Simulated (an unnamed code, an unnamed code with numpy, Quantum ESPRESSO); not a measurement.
# CaC2: band edges in two programs, part 4 of 4

How far can the band-edge numbers of CaC2 be trusted? Compute them twice, with different programs.

Quantum ESPRESSO 7.5 and the unnamed code; DFT LDA, scalar-relativistic, plane waves, PseudoDojo norm-conserving pseudopotentials.

So far. Step 7 (Zone-centre phonons and dielectric response, Quantum …): The principal values of the ε∞ are 3.60, 3.60 and 4.84. Mean Born charge (rows field, columns displacement), before the sum rule: Ca1 2.36, C2 -1.18 e. Step 8 (Modes, infrared intensities and the static constant …): The highest mode in this list at Γ, 1927.8 cm⁻¹, is mostly motion of C (100 % of the kinetic energy). The strongest infrared line lies at 291 cm⁻¹ (E_u L_3' I), followed by 243 (A_2u L_2' I).

## 9. Bands over the whole zone, the unnamed code

This step: DFT LDA, scalar-relativistic, plane waves, PseudoDojo norm-conserving pseudopotentials (unnamed code).

The input, input.yaml:

```yaml
crystal:
  lattice:
    - [1.8843517697, 1.0879310013, 3.855343694]
    - [-1.8843517697, 1.0879310013, 3.855343694]
    - [0.0, -2.1758620032, 3.8553436939]
  atoms:
    - { symbol: Ca, position: [0.0, 0.0, 0.0] }
    - { symbol: C, position: [0.553925699, 0.553925699, 0.553925699] }
    - { symbol: C, position: [0.446074301, 0.446074301, 0.446074301] }
kpoints:
  mp_grid: { grid: [9, 9, 9] }
  band_path:
    path:
      - [[0.0, 0.0, 0.0], [0.5, 0.5, 0.5], [0.78024669, 0.21975331, 0.5]]
      - [[0.5, -0.21975331, 0.21975331], [0.5, 0.0, 0.0], [0.0, 0.0, 0.0], [0.35987665, -0.35987665, 0.0]]
      - [[0.64012335, 0.0, 0.35987665], [0.5, 0.0, 0.5], [0.0, 0.0, 0.0]]
    npoints: 8
hamiltonian:
  xc: lda
  pseudopotentials: { kind: nc, accuracy: standard }
scf:
  occupations: { method: gaussian, width: 0.01 }
  n_extra_bands: 9
output:
  eigenvalues: true
  boltztrap: { nscf_kmesh: [12, 12, 12] }
basis:
  ecutwfc: 1115.67
checkpoint:
  read: start.run
  write: ck
  compress: false
  write_wavefunctions: false
  write_every: 100000
```

Started as:

```console
$ dft run input.yaml --threads 4 --pin off --max-ram 9216MiB --backend cpu --events-out ev --progress --plain --runs-dir out
```

The program printed:

```text
scf.n_extra_bands = 9 over 9 filled bands (N_el = 18.0): the run solves 18 bands
Engine: dft, aarch64-unknown-linux-gnu
Pseudopotentials: kind: nc
Pseudopotential: Ca, nc, valence charge 10, recommended cutoff 979.609905 eV (normal), Ca.nc.paw (PseudoDojo's, or run here from an input of PseudoDojo's; its table is named by hamiltonian.pseudopotentials.accuracy)
[...]
--- Band table (eV; the first three rows and the last of 85) ---
  k-point 0: bands = [... 5 lower, 1.7836, 2.1155, 3.9351, 3.9351, 7.7231, 7.7231, 9.0351, 10.3999, ... 5 higher]
  k-point 1: bands = [... 5 lower, 1.6178, 2.2007, 3.7482, 3.8139, 7.8724, 7.9126, 9.3054, 10.3747, ... 5 higher]
  k-point 2: bands = [... 5 lower, 1.2977, 2.2331, 3.4552, 3.5391, 8.2527, 8.4292, 9.8693, 10.5420, ... 5 higher]
  k-point 84: bands = [... 5 lower, -0.3662, 3.0078, 3.1337, 4.7215, 10.0714, 10.5393, 10.5953, 10.8759, ... 5 higher]
[key lines of the parts left out:]
SCF converged after 3 iterations
Free energy (F): -1380.276195 eV
Fermi energy:    6.047117 eV
```

It took 9.4 s on 4 threads of Arm Neoverse V1, shared host; peak memory 0.57 GiB.

Numbers from this step:

```
free energy                         : -1380.2762 eV
gap on the ground-state mesh        : 2.517 eV
direct gap on the ground-state mesh : 3.788 eV
```

Electronic bands along the path, in eV, zero at the Fermi level of the run; v1 is the highest filled band, c1 the lowest empty one:

| point | v4 | v3 | v2 | v1 | c1 | c2 | c3 | c4 |
| --- | --- | --- | --- | --- | --- | --- | --- | --- |
| Γ | -4.26 | -3.93 | -2.11 | -2.11 | 1.68 | 1.68 | 2.99 | 4.35 |
| halfway | -5.84 | -2.57 | -2.57 | -2.16 | 2.94 | 2.94 | 3.37 | 4.72 |
| T | -6.56 | -2.92 | -2.92 | -1.21 | 4.51 | 4.62 | 4.82 | 4.82 |
| halfway | -5.94 | -3.37 | -2.94 | -1.67 | 3.19 | 3.36 | 4.44 | 5.12 |
| H2 | -4.98 | -3.61 | -3.49 | -2.30 | 1.94 | 2.89 | 4.47 | 5.37 |
| jump to H0 | -4.98 | -3.61 | -3.49 | -2.30 | 1.94 | 2.89 | 4.47 | 5.37 |
| halfway | -5.03 | -4.09 | -3.27 | -2.44 | 2.67 | 3.32 | 4.74 | 5.08 |
| L | -5.28 | -4.28 | -2.96 | -2.46 | 3.73 | 3.88 | 3.94 | 5.20 |
| halfway | -4.83 | -3.85 | -2.62 | -2.58 | 2.33 | 2.55 | 3.95 | 4.59 |
| Γ | -4.26 | -3.93 | -2.11 | -2.11 | 1.68 | 1.68 | 2.99 | 4.35 |
| halfway | -4.59 | -4.24 | -2.70 | -2.61 | 2.23 | 2.46 | 4.08 | 5.09 |
| S0 | -4.91 | -3.64 | -3.49 | -2.47 | 1.93 | 3.02 | 4.59 | 5.39 |
| jump to S2 | -4.91 | -3.64 | -3.49 | -2.47 | 1.93 | 3.02 | 4.59 | 5.39 |
| halfway | -4.90 | -3.53 | -2.99 | -2.64 | 1.42 | 2.83 | 3.91 | 5.67 |
| F | -4.91 | -3.51 | -2.73 | -2.65 | 1.19 | 2.67 | 3.57 | 5.95 |
| halfway | -5.10 | -3.30 | -2.79 | -2.45 | 1.98 | 2.34 | 3.70 | 5.17 |
| Γ | -4.26 | -3.93 | -2.11 | -2.11 | 1.68 | 1.68 | 2.99 | 4.35 |

The electronic bands as a text plot (rows in eV, shown from -6.6 to 5.2 only; labels by their first letter):

```
    5.0 |   ++++++++++    +++++++++++       ++   +         +++
    4.5 |+++   +++++++++++  ++   + ++++++++++ +++ ++          +++
    4.0 |     ++  +           +++ ++        ++      ++   ++
    3.5 |   ++     ++       ++++++  ++    ++          +++  ++++
    3.0 |++++       +++++++++    ++   ++++       +++++         ++
    2.5 |  +         ++    +      ++         +++++    +++++++
    2.0 | +            ++++         ++    ++++    ++       +++++
    1.5 |+                            ++++          ++   ++    ++
    1.0 |                                             +++
    0.5 |
    0.1 |
   -0.4 |
   -0.9 |
   -1.4 |     ******
   -1.9 |    *      ***                 *                      **
   -2.4 |****          ***************** ************    *******
   -2.9 | *  **********      ******          ***     *********
   -3.4 |*         **********                   ***************
   -3.9 |              * ***      ********       **            **
   -4.4 |                   ******   ************              **
   -4.8 |**             ****      ***         ************   **
   -5.3 |  *          **    ******                        ***
   -5.8 |   *       **
   -6.3 |    *******
         Γ      T      H|H     L        Γ        S|S   F        Γ
```

On this path the gap is indirect, 2.39 eV, with the valence top at T and the conduction bottom at F. The least direct gap is 3.79 eV.

## 10. Effective masses, the unnamed code

input.yaml, the sections that differ from step 9:

```yaml
kpoints:
  mp_grid: { grid: [9, 9, 9] }
output:
  eigenvalues: true
  eigenstates:
    kpoints:
      - [0.0, -0.5, -0.5]
      - [0.002399231, -0.502399231, -0.5]
      - [0.001385197, -0.498614803, -0.502770394]
      - [0.004908776, -0.495091224, -0.495091224]
      - [0.002675995, -0.500717031, -0.501958964]
      - [0.000717031, -0.502675995, -0.498041036]
      - [0.005167541, -0.498225484, -0.496528971]
      - [-0.001774516, -0.505167541, -0.503471029]
      [... 151 more points cut here ...]
# crystal, hamiltonian, scf, basis, checkpoint: as in step 9
```

The program printed:

```text
[...]
Crystal: 3 atoms, lattice volume = 47.422 Å³
Basis set: ecut = 1115.67 eV, 3963 PW (Γ)
Bands: 18, of which v1, the nominal top of the filled ones, is band 9 counted from 1 (8 counted from 0)
Symmetry: 12 space group operations
[...]
k-points: 85 of 729
[...]
--- Band table (eV; the first three rows and the last of 85) ---
  k-point 0: bands = [... 5 lower, 1.7836, 2.1155, 3.9351, 3.9351, 7.7231, 7.7231, 9.0351, 10.3999, ... 5 higher]
  k-point 1: bands = [... 5 lower, 1.6178, 2.2007, 3.7482, 3.8139, 7.8724, 7.9126, 9.3054, 10.3747, ... 5 higher]
  k-point 2: bands = [... 5 lower, 1.2977, 2.2331, 3.4552, 3.5391, 8.2527, 8.4292, 9.8693, 10.5420, ... 5 higher]
  k-point 84: bands = [... 5 lower, -0.3662, 3.0078, 3.1337, 4.7215, 10.0714, 10.5393, 10.5953, 10.8759, ... 5 higher]
[key lines of the parts left out:]
SCF converged after 3 iterations
Free energy (F): -1380.276195 eV
Fermi energy:    6.047117 eV
```

Run time: 8 s. Hardware: 4 threads; peak memory 0.53 GiB.

Principal masses from central differences at 0.008 and 0.03 1/Å; none where several bands meet, where no mass tensor could be fitted or where the gap at the point is too small for a parabola. Band extrema:

| band | point | k1 | k2 | k3 | valleys in the zone | degeneracy | E - E_VBM (eV) | direct gap there (eV) | m1 (m_e) | m2 (m_e) | m3 (m_e) | DOS mass of one valley (m_e) | conductivity mass (m_e) | non-parabolicity (1/eV) |
| --- | --- | --- | --- | --- | --- | --- | --- | --- | --- | --- | --- | --- | --- | --- |
| conduction | F | 0 | -0.5 | -0.5 | 3 | 1 | 2.393 | 3.837 | 0.624 | 0.803 | 1.11 | 0.823 | 0.801 | - |
| conduction | Γ | 0 | 0 | 0 | 1 | 2 | 2.881 | 3.788 | - | - | - | - | - | - |
| valence | T | -0.5 | -0.5 | -0.5 | 1 | 1 | 0 | 5.716 | 0.587 | 1.47 | 1.47 | 1.08 | 0.979 | - |

Cartesian directions of the cell. Directional masses, by row:

| band | point | branch from the edge | offset from the edge (eV) | m along 100 (m_e) | m along 010 (m_e) | m along 001 (m_e) | m along 110 (m_e) | m along 101 (m_e) | m along 011 (m_e) | m along 111 (m_e) |
| --- | --- | --- | --- | --- | --- | --- | --- | --- | --- | --- |
| conduction | F | 1 | 0 | 0.671 | 0.754 | 1.07 | 0.646 | 0.747 | 0.831 | 0.676 |
| conduction | Γ | 1 | 0 | 1.32 | 1.32 | 0.416 | 1.32 | 0.763 | 0.781 | 0.914 |
| conduction | Γ | 2 | 0 | 1.14 | 1.14 | 0.416 | 1.14 | 0.523 | 0.515 | 0.626 |
| valence | T | 1 | 0 | 1.48 | 1.48 | 0.59 | 1.48 | 0.837 | 0.837 | 0.977 |

The refined gap is 2.393 eV, 124 meV under the value on the ground-state mesh, which misses an extremum.

## 11. Transport from the interpolated bands, the unnamed code

This step: DFT LDA, scalar-relativistic, plane waves, PseudoDojo norm-conserving pseudopotentials (unnamed code with numpy post-processing).

Mean of the diagonal. The Seebeck coefficient by n-type doping:

| n-type doping (cm^-3) | 300 K (μV/K) | 600 K (μV/K) | 900 K (μV/K) |
| --- | --- | --- | --- |
| 1.0e17 | -761 | -854 | -909 |
| 1.0e18 | -563 | -655 | -710 |
| 3.0e18 | -468 | -561 | -616 |
| 1.0e19 | -366 | -458 | -512 |
| 3.0e19 | -274 | -364 | -418 |
| 1.0e20 | -180 | -264 | -316 |
| 3.0e20 | -108 | -178 | -227 |
| 1.0e21 | -53.1 | -100 | -140 |

Mean of the diagonal. Seebeck coefficient against p-type doping:

| p-type doping (cm^-3) | 300 K (μV/K) | 600 K (μV/K) | 900 K (μV/K) |
| --- | --- | --- | --- |
| 1.0e17 | 703 | 791 | 844 |
| 1.0e18 | 505 | 593 | 646 |
| 3.0e18 | 411 | 498 | 552 |
| 1.0e19 | 309 | 395 | 448 |
| 3.0e19 | 218 | 302 | 355 |
| 1.0e20 | 129 | 205 | 255 |
| 3.0e20 | 69.4 | 127 | 170 |
| 1.0e21 | 34 | 66.3 | 95.5 |

Settings: bands on 12×12×12 points, 1093 star functions (5 a point), sums on 72×72×72; no shift of the gap.

The thermal density-of-states mass of electrons, 1.7 mₑ, agrees with 1.7 mₑ from the curvature and the valley count.

## 12. Deformation potentials, the unnamed code

This step gave:

- conduction volume potential: 4.809 eV, from the deepest semicore band
- valence volume potential: 2.805 eV, from the deepest semicore band
- longitudinal constants: 115.5, 115.5, 115.1 GPa, along x, y and z of the run's Cartesian frame, ions relaxed
- effective acoustic potentials: 4.72, 3.53 eV, electrons and holes, as the scattering model takes them: the volume part, with a shear part where a uniaxial potential or b and d were obtained; below cubic symmetry the r.m.s. over the strain directions that were run, each counted once
- volume deformation potential of the gap: 2.004 eV, dE_gap/dlnV
- pressure coefficient of the gap: -29.6 meV/GPa

Central differences at +-0.005; hydro per unit volume strain; mean over a degenerate set; potential at the nuclei: smooth potential under a Gaussian of 0.2 Å, mean over atoms; neither reference gives absolute potentials. Deformation, by row:

| strain | band | point | kx (Å⁻¹) | ky (Å⁻¹) | kz (Å⁻¹) | dE/d(strain), from the electrostatic potential at the nuclei (eV) | the same from the deepest semicore band (eV) | lowest branch less the mean (eV) | highest branch less the mean (eV) |
| --- | --- | --- | --- | --- | --- | --- | --- | --- | --- |
| hydro | conduction | F | 0.834 | 0.481 | -0.543 | 2.538 | 4.809 | - | - |
| hydro | conduction | Γ | 0 | 0 | 0 | 3.173 | 5.444 | 0 | 0 |
| hydro | valence | T | 0 | 0 | -0.815 | 0.534 | 2.805 | - | - |
| xx | conduction | F | 0.834 | 0.481 | -0.543 | 3.736 | 5.932 | - | - |
| xx | conduction | F | 0 | -0.963 | -0.543 | 5.329 | 7.524 | - | - |
| xx | conduction | Γ | 0 | 0 | 0 | 2.086 | 4.282 | -2.634 | 2.634 |
| xx | valence | T | 0 | 0 | -0.815 | 2.631 | 4.827 | - | - |
| zz | conduction | F | 0.834 | 0.481 | -0.543 | -0.916 | 1.499 | - | - |
| zz | conduction | Γ | 0 | 0 | 0 | 5.353 | 7.768 | 0 | 0 |
| zz | valence | T | 0 | 0 | -0.815 | -3.68 | -1.265 | - | - |

One per cent more volume, by uniform scaling, moves the gap of 2.39 eV by +20 meV.

## 13. Zone-centre phonons and dielectric response, the unnamed code

Phonons follow from the second derivative of the energy, found here by linear response.

This step: DFT LDA, scalar-relativistic, plane waves, PseudoDojo norm-conserving pseudopotentials (unnamed code).

input.yaml, the sections that differ from step 10:

```yaml
scf:
  occupations: { method: fixed }
output:
  eigenvalues: true
phonons:
  method: dfpt
  dielectric: true
  rigid_motions: translations
# crystal, kpoints, hamiltonian, basis: as in step 10
# checkpoint: removed
```

The program printed:

```text
[...]
Crystal: 3 atoms, lattice volume = 47.422 Å³
Basis set: ecut = 1115.67 eV, 3963 PW (Γ), exchange–correlation on 100×100×100 points (8 copies of the dense FFT grid, shifted against one another)
Bands: 13, of which v1, the nominal top of the filled ones, is band 9 counted from 1 (8 counted from 0)
Symmetry: 12 space group operations
k-points: 205 of 729 (irreducible under 2 space group operations, time reversal used)
[...]
optical modes at Γ + LO–TO along q̂ = [1.0000, 0.0000, 0.0000]:
      ω (cm⁻¹)  modes    IR ((D/Å)²/amu)
[...]
optical modes at Γ + LO–TO along q̂ = [0.0000, 1.0000, 0.0000]:
      ω (cm⁻¹)  modes    IR ((D/Å)²/amu)
[...]
optical modes at Γ + LO–TO along q̂ = [0.0000, 0.0000, 1.0000]:
      ω (cm⁻¹)  modes    IR ((D/Å)²/amu)
        267.62      2             0.0000
        291.04      2            16.4684
        380.60      1             9.2118
       1927.83      1             0.0000
[key lines of the parts left out:]
SCF converged after 9 iterations
Free energy (F): -1380.276195 eV
Fermi energy:    4.788528 eV
```

Wall time 1.8 min (4 threads); peak memory 1.9 GiB.

This step gave:

```yaml
vbm_k: 0.4444, 0.4444, 0.4444
cbm_k: 0, 0.4444, 0.4444
point_group: -3m
```

ε∞:

```
3.60 0.00 0.00
0.00 3.60 0.00
0.00 0.00 4.84
```

ε₀ (ions relaxed, fixed cell):

```
 7.97  0.00  0.00
 0.00  7.97  0.00
 0.00  0.00 11.83
```

Born charge (rows field, columns displacement) (e), principal values of the symmetric part by kind of site:

| atom | atoms with these values | low | middle | high | mean |
| --- | --- | --- | --- | --- | --- |
| Ca1 | 1 | 2.32 | 2.32 | 2.45 | 2.36 |
| C2 | 2 | -1.22 | -1.16 | -1.16 | -1.18 |

In full for C2:

```
-1.16  0.00  0.00
 0.00 -1.16  0.00
 0.00  0.00 -1.22
```

The ions raise the dielectric constant from 4.01 to 9.26, as means over the axes. At Γ itself the modes leave out the LO-TO term; with it the longitudinal polar modes lie above their transverse partners.

## 14. What came out

| Item | Value |
| --- | --- |
| gap | 2.39 (Quantum ESPRESSO), 2.39 (unnamed code) eV |
| electron conductivity mass | 0.8 (Quantum ESPRESSO), 0.801 (unnamed code) mₑ |
| Seebeck, n-type 1e19 cm⁻³, 300 K | -366 (Quantum ESPRESSO), -366 (unnamed code) µV/K |
| Seebeck, p-type 1e19 cm⁻³, 300 K | 309 (Quantum ESPRESSO), 309 (unnamed code) µV/K |
| volume deformation potential of the gap | 2.00 (Quantum ESPRESSO), 2.00 (unnamed code) eV |
| pressure coefficient of the gap | -29.5 (Quantum ESPRESSO), -29.6 (unnamed code) meV/GPa |
| bulk modulus | 66.8 (Quantum ESPRESSO), 66.8 (unnamed code) GPa |
| ε∞ | 4.01 (Quantum ESPRESSO), 4.01 (unnamed code) |
| static dielectric constant | 9.26 (Quantum ESPRESSO), 9.26 (unnamed code) |

In words: The gaps differ by 0 meV. Among the quantities of the table that exceed 0.2 in their units, and the masses, the largest relative difference is in the pressure coefficient of the gap (0.3 %), and the median over these 9 is 0.0 %. Both programs use PseudoDojo norm-conserving potentials at the same cutoff, so what differs comes mostly from numerical settings: meshes, grids and thresholds, strain sizes, and the steps for the masses, which are longer in Quantum ESPRESSO away from Γ. The dielectric responses stand on different k-meshes in the two programs, which bears on ε∞ and the Born charges. Potentials of a single edge depend on each program's reference level, so only differences of edges are ranked here. The runs shown took, of CPU time, 8.2 min in the unnamed code, on shared hosts. The structure was relaxed in Quantum ESPRESSO beforehand. The strained runs behind the potentials are not shown. Semilocal functionals usually give gaps that are too small, and light masses that are too light along with them.

[Launcher and loader lines and one remark on files are left out of these logs.]

[Logs are printed without paths, hosts, clocks, repeated set-up lines and the standing remarks that a program may print on its own settings, such as how far it seeks lower states.]

[Hosts, paths, dates, database ids (printed as entryN), source tags and the programs' standing remarks are cut or masked in the printed files.]
